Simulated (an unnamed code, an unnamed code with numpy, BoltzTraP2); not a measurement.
# KLuS2: deformation potentials from strained cells, part 2 of 2

Aim: how do the band edges of KLuS2 move and split under small strains?

unnamed code; DFT PBEsol, scalar-relativistic, plane waves, PAW.

So far. Step 5 (Strained cell: uniform, -0.5 %): The pressure is -0.60 GPa.

**8. Strained cell: along z, +0.5 %**

A stretch along z gives the potentials and stresses for that axis.

The cell differs from the one that the last finished run ended in (a 7.636 → 7.673 Å, b 7.636 → 7.673 Å, c 7.639 → 7.673 Å).

Contents of input.yaml:

```yaml
crystal:
  lattice:
    - [1.9744999078, 1.1399780533, 7.326784665]
    - [-1.9744999078, 1.1399780533, 7.326784665]
    - [0.0, -2.2799561065, 7.326784665]
  atoms:
    - { symbol: K, position: [1.0, 0.0, 0.0] }
    - { symbol: Lu, position: [0.5, 0.5, 0.5] }
    - { symbol: S, position: [0.23264479, 0.23264479, 0.23264479] }
    - { symbol: S, position: [0.76735521, 0.76735521, 0.76735521] }
kpoints:
  mp_grid: { grid: [6, 6, 6] }
hamiltonian:
  xc: pbesol
scf:
  occupations: { method: gaussian, width: 0.01 }
  n_extra_bands: 8
output:
  forces: true
  stress: true
  eigenvalues: true
  eigenstates:
    kpoints: [[0.0, 0.5, 0.5], [0.5, 0.0, 0.5], [0.5, 0.5, 0.0], [0.0, 0.0, 0.0]]
  write_potential: true
  volumetric_format: npy
relax:
  adjacent_minimum: "off"
  f_tol: 0.002
  max_steps: 30
```

On the command line:

```
$ dft run input.yaml --threads 2 --pin off --max-ram 5120MiB --backend cpu --events-out ev --progress --plain --runs-dir out
```

Numbers of over 12 decimals in the logs are rounded to 6 here.

What it wrote:

```text
[...]
Crystal: 4 atoms, lattice volume = 98.951 Å³
Basis set: ecut = 420 eV, 1975 PW (Γ), FFT grids on a1−a2, a2, −a2+a3, exchange–correlation on 54×108×54 points (8 copies of the dense FFT grid, shifted against one another)
Bands: 31, of which v1, the nominal top of the filled ones, is band 23 counted from 1 (22 counted from 0)
Symmetry: 12 space group operations
[...]
--- Relaxed structure (4 steps of the walk, 3 accepted, 0 SCFs on fresh bases) ---
  F+E_penalty+E_count = -17904.83114432 eV   max|allowed force component| = 2.217e-5 eV/Å
  atoms:
    - { symbol: K, position: [1.0, 1.1102230246251565e-16, 0.0] }
    - { symbol: Lu, position: [0.5, 0.5, 0.5] }
    - { symbol: S, position: [0.232467, 0.232467, 0.232467] }
    - { symbol: S, position: [0.767533, 0.767533, 0.767533] }
[key lines of the parts left out:]
SCF converged after 2 iterations
Free energy (F): -17904.831144 eV
Fermi energy:    8.032149 eV
P = ⅓ Tr σ = -1.4756 GPa (-14.756 kbar)
```

The job ended after 9.1 s (2 threads of Intel Xeon Platinum 8488C (Sapphire Rapids), shared host; peak memory 0.5 GiB).

From the run's Fermi level; bands 1 to 23 are filled. Levels at the listed points:

```csv
k1,k2,k3,band 21 (eV),band 22 (eV),band 23 (eV),band 24 (eV),band 25 (eV),band 26 (eV)
0,0.5,0.5,-2.701,-2.016,-1.963,1.098,3.643,4.146
0.5,0,0.5,-2.701,-2.016,-1.963,1.098,3.643,4.146
0.5,0.5,0,-2.701,-2.016,-1.963,1.098,3.643,4.146
0,0,0,-1.448,-1.098,-1.098,2.283,2.538,2.538
```

**9. Strained cell: along z, -0.5 %**

The opposite sign, so that central differences cancel the even orders.

The cell differs from the one that the last finished run ended in (a 7.673 → 7.604 Å, b 7.673 → 7.604 Å, c 7.673 → 7.604 Å, α 29.8 → 30.1°, β 29.8 → 30.1°, γ 29.8 → 30.1°).

input.yaml: that of step 8 with these lines changed.

```diff
@@ -2,5 +2,5 @@
   lattice:
-    - [1.9744999078, 1.1399780533, 7.326784665]
-    - [-1.9744999078, 1.1399780533, 7.326784665]
-    - [0.0, -2.2799561065, 7.326784665]
+    - [1.9744999078, 1.1399780533, 7.253881335]
+    - [-1.9744999078, 1.1399780533, 7.253881335]
+    - [0.0, -2.2799561065, 7.253881335]
   atoms:
```

What it wrote:

```text
[...]
Crystal: 4 atoms, lattice volume = 97.966 Å³
Basis set: ecut = 420 eV, 1969 PW (Γ), FFT grids on a1−a2, a2, −a2+a3, exchange–correlation on 54×108×54 points (8 copies of the dense FFT grid, shifted against one another)
Bands: 31, of which v1, the nominal top of the filled ones, is band 23 counted from 1 (22 counted from 0)
Symmetry: 12 space group operations
[...]
--- Relaxed structure (4 steps of the walk, 3 accepted, 0 SCFs on fresh bases) ---
  F+E_penalty+E_count = -17904.83777426 eV   max|allowed force component| = 4.441e-5 eV/Å
  atoms:
    - { symbol: K, position: [1.0, 0.0, 5.551115123125783e-17] }
    - { symbol: Lu, position: [0.5, 0.5, 0.5] }
    - { symbol: S, position: [0.232817, 0.232817, 0.232817] }
    - { symbol: S, position: [0.767183, 0.767183, 0.767183] }
[key lines of the parts left out:]
SCF converged after 4 iterations
Free energy (F): -17904.837774 eV
Fermi energy:    8.119227 eV
P = ⅓ Tr σ = -1.0801 GPa (-10.801 kbar)
```

Run time: 8.8 s. Hardware: 2 threads; peak memory 0.5 GiB; 17 s of CPU time.

From the run's Fermi level; bands 1 to 23 are filled. Levels at the listed points:

```csv
k1,k2,k3,band 21 (eV),band 22 (eV),band 23 (eV),band 24 (eV),band 25 (eV),band 26 (eV)
0,0.5,0.5,-2.711,-1.989,-1.966,1.095,3.672,4.194
0.5,0,0.5,-2.711,-1.989,-1.966,1.095,3.672,4.194
0.5,0.5,0,-2.711,-1.989,-1.966,1.095,3.672,4.194
0,0,0,-1.406,-1.095,-1.095,2.395,2.534,2.534
```

**10. Deformation potentials**

Levels of different cells share no zero. Differences between bands need none; single edges are taken against a deep semicore band.

This step: DFT PBEsol, scalar-relativistic, plane waves, PAW (unnamed code with numpy post-processing).

Numbers from this step:

```
modulus for uniform scaling (Voigt)     : 43.7 GPa
conduction volume potential             : 4.628 eV, from the deepest semicore band
valence volume potential                : 1.67 eV, from the deepest semicore band
longitudinal constants                  : 94.1, 94.1, 76.8 GPa, along x, y and z of the run's Cartesian frame, ions relaxed
effective acoustic potentials           : 4.41, 2.28 eV, electrons and holes, as the scattering model takes them: the volume part, with a shear part where a uniaxial potential or b and d were obtained; below cubic symmetry the r.m.s. over the strain directions that were run, each counted once
bulk modulus                            : 43.3 GPa
volume deformation potential of the gap : 2.958 eV, dE_gap/dlnV
pressure coefficient of the gap         : -63.3 meV/GPa
```

Central differences at +-0.005; hydro per unit volume strain; mean over a degenerate set; potential at the nuclei: smooth potential under a Gaussian of 0.2 Å, mean over atoms; neither reference gives absolute potentials. Deformation, by row:

```csv
strain,band,point,kx (Å⁻¹),ky (Å⁻¹),kz (Å⁻¹),"dE/d(strain), from the electrostatic potential at the nuclei (eV)",the same from the deepest semicore band (eV),lowest branch less the mean (eV),highest branch less the mean (eV)
hydro,conduction,F,0.796,0.459,-0.287,-,4.628,-,-
hydro,valence,Γ,0,0,0,-,1.67,0,0
xx,conduction,F,0.796,0.459,-0.287,-,5.932,-,-
xx,conduction,F,0,-0.919,-0.287,-,5.31,-,-
xx,valence,Γ,0,0,0,-,1.59,-2.094,2.094
zz,conduction,F,0.796,0.459,-0.287,-,2.454,-,-
zz,valence,Γ,0,0,0,-,1.866,0,0
```

One per cent more volume, by uniform scaling, moves the gap of 2.19 eV by +30 meV.

**11. Results**

* modulus for uniform scaling (Voigt): 43.7 GPa
* conduction volume potential: 4.628 eV, from the deepest semicore band
* valence volume potential: 1.67 eV, from the deepest semicore band
* longitudinal constants: 94.1, 94.1, 76.8 GPa, along x, y and z of the run's Cartesian frame, ions relaxed
* effective acoustic potentials: 4.41, 2.28 eV, electrons and holes, as the scattering model takes them: the volume part, with a shear part where a uniaxial potential or b and d were obtained; below cubic symmetry the r.m.s. over the strain directions that were run, each counted once
* bulk modulus: 43.3 GPa
* volume deformation potential of the gap: 2.958 eV, dE_gap/dlnV
* pressure coefficient of the gap: -63.3 meV/GPa

In words: The gap changes by 2.96 eV per unit of uniform volume strain, and by -63 meV per GPa of hydrostatic pressure. Uniform shrinking of the cell narrows the gap. Differences between bands need no reference. Shifts of a single edge depend on the reference, and the one used here is not absolute. Spin–orbit coupling is left out, which can shift and split bands of the heavier elements. The cell is held at the given size, where this functional leaves a pressure of -1.3 GPa; gaps, masses and elastic constants belong to that cell. Below cubic symmetry pressure strains the axes unequally, so the pressure coefficient is built from the potentials along the axes and differs from −a/B.

[Launcher and loader lines and one remark on files are left out of these logs.]

[Logs are printed without paths, hosts, clocks, repeated set-up lines and the standing remarks that a program may print on its own settings, such as how far it seeks lower states.]

[Hosts, paths, dates, database ids (printed as entryN), source tags and the programs' standing remarks are cut or masked in the printed files.]
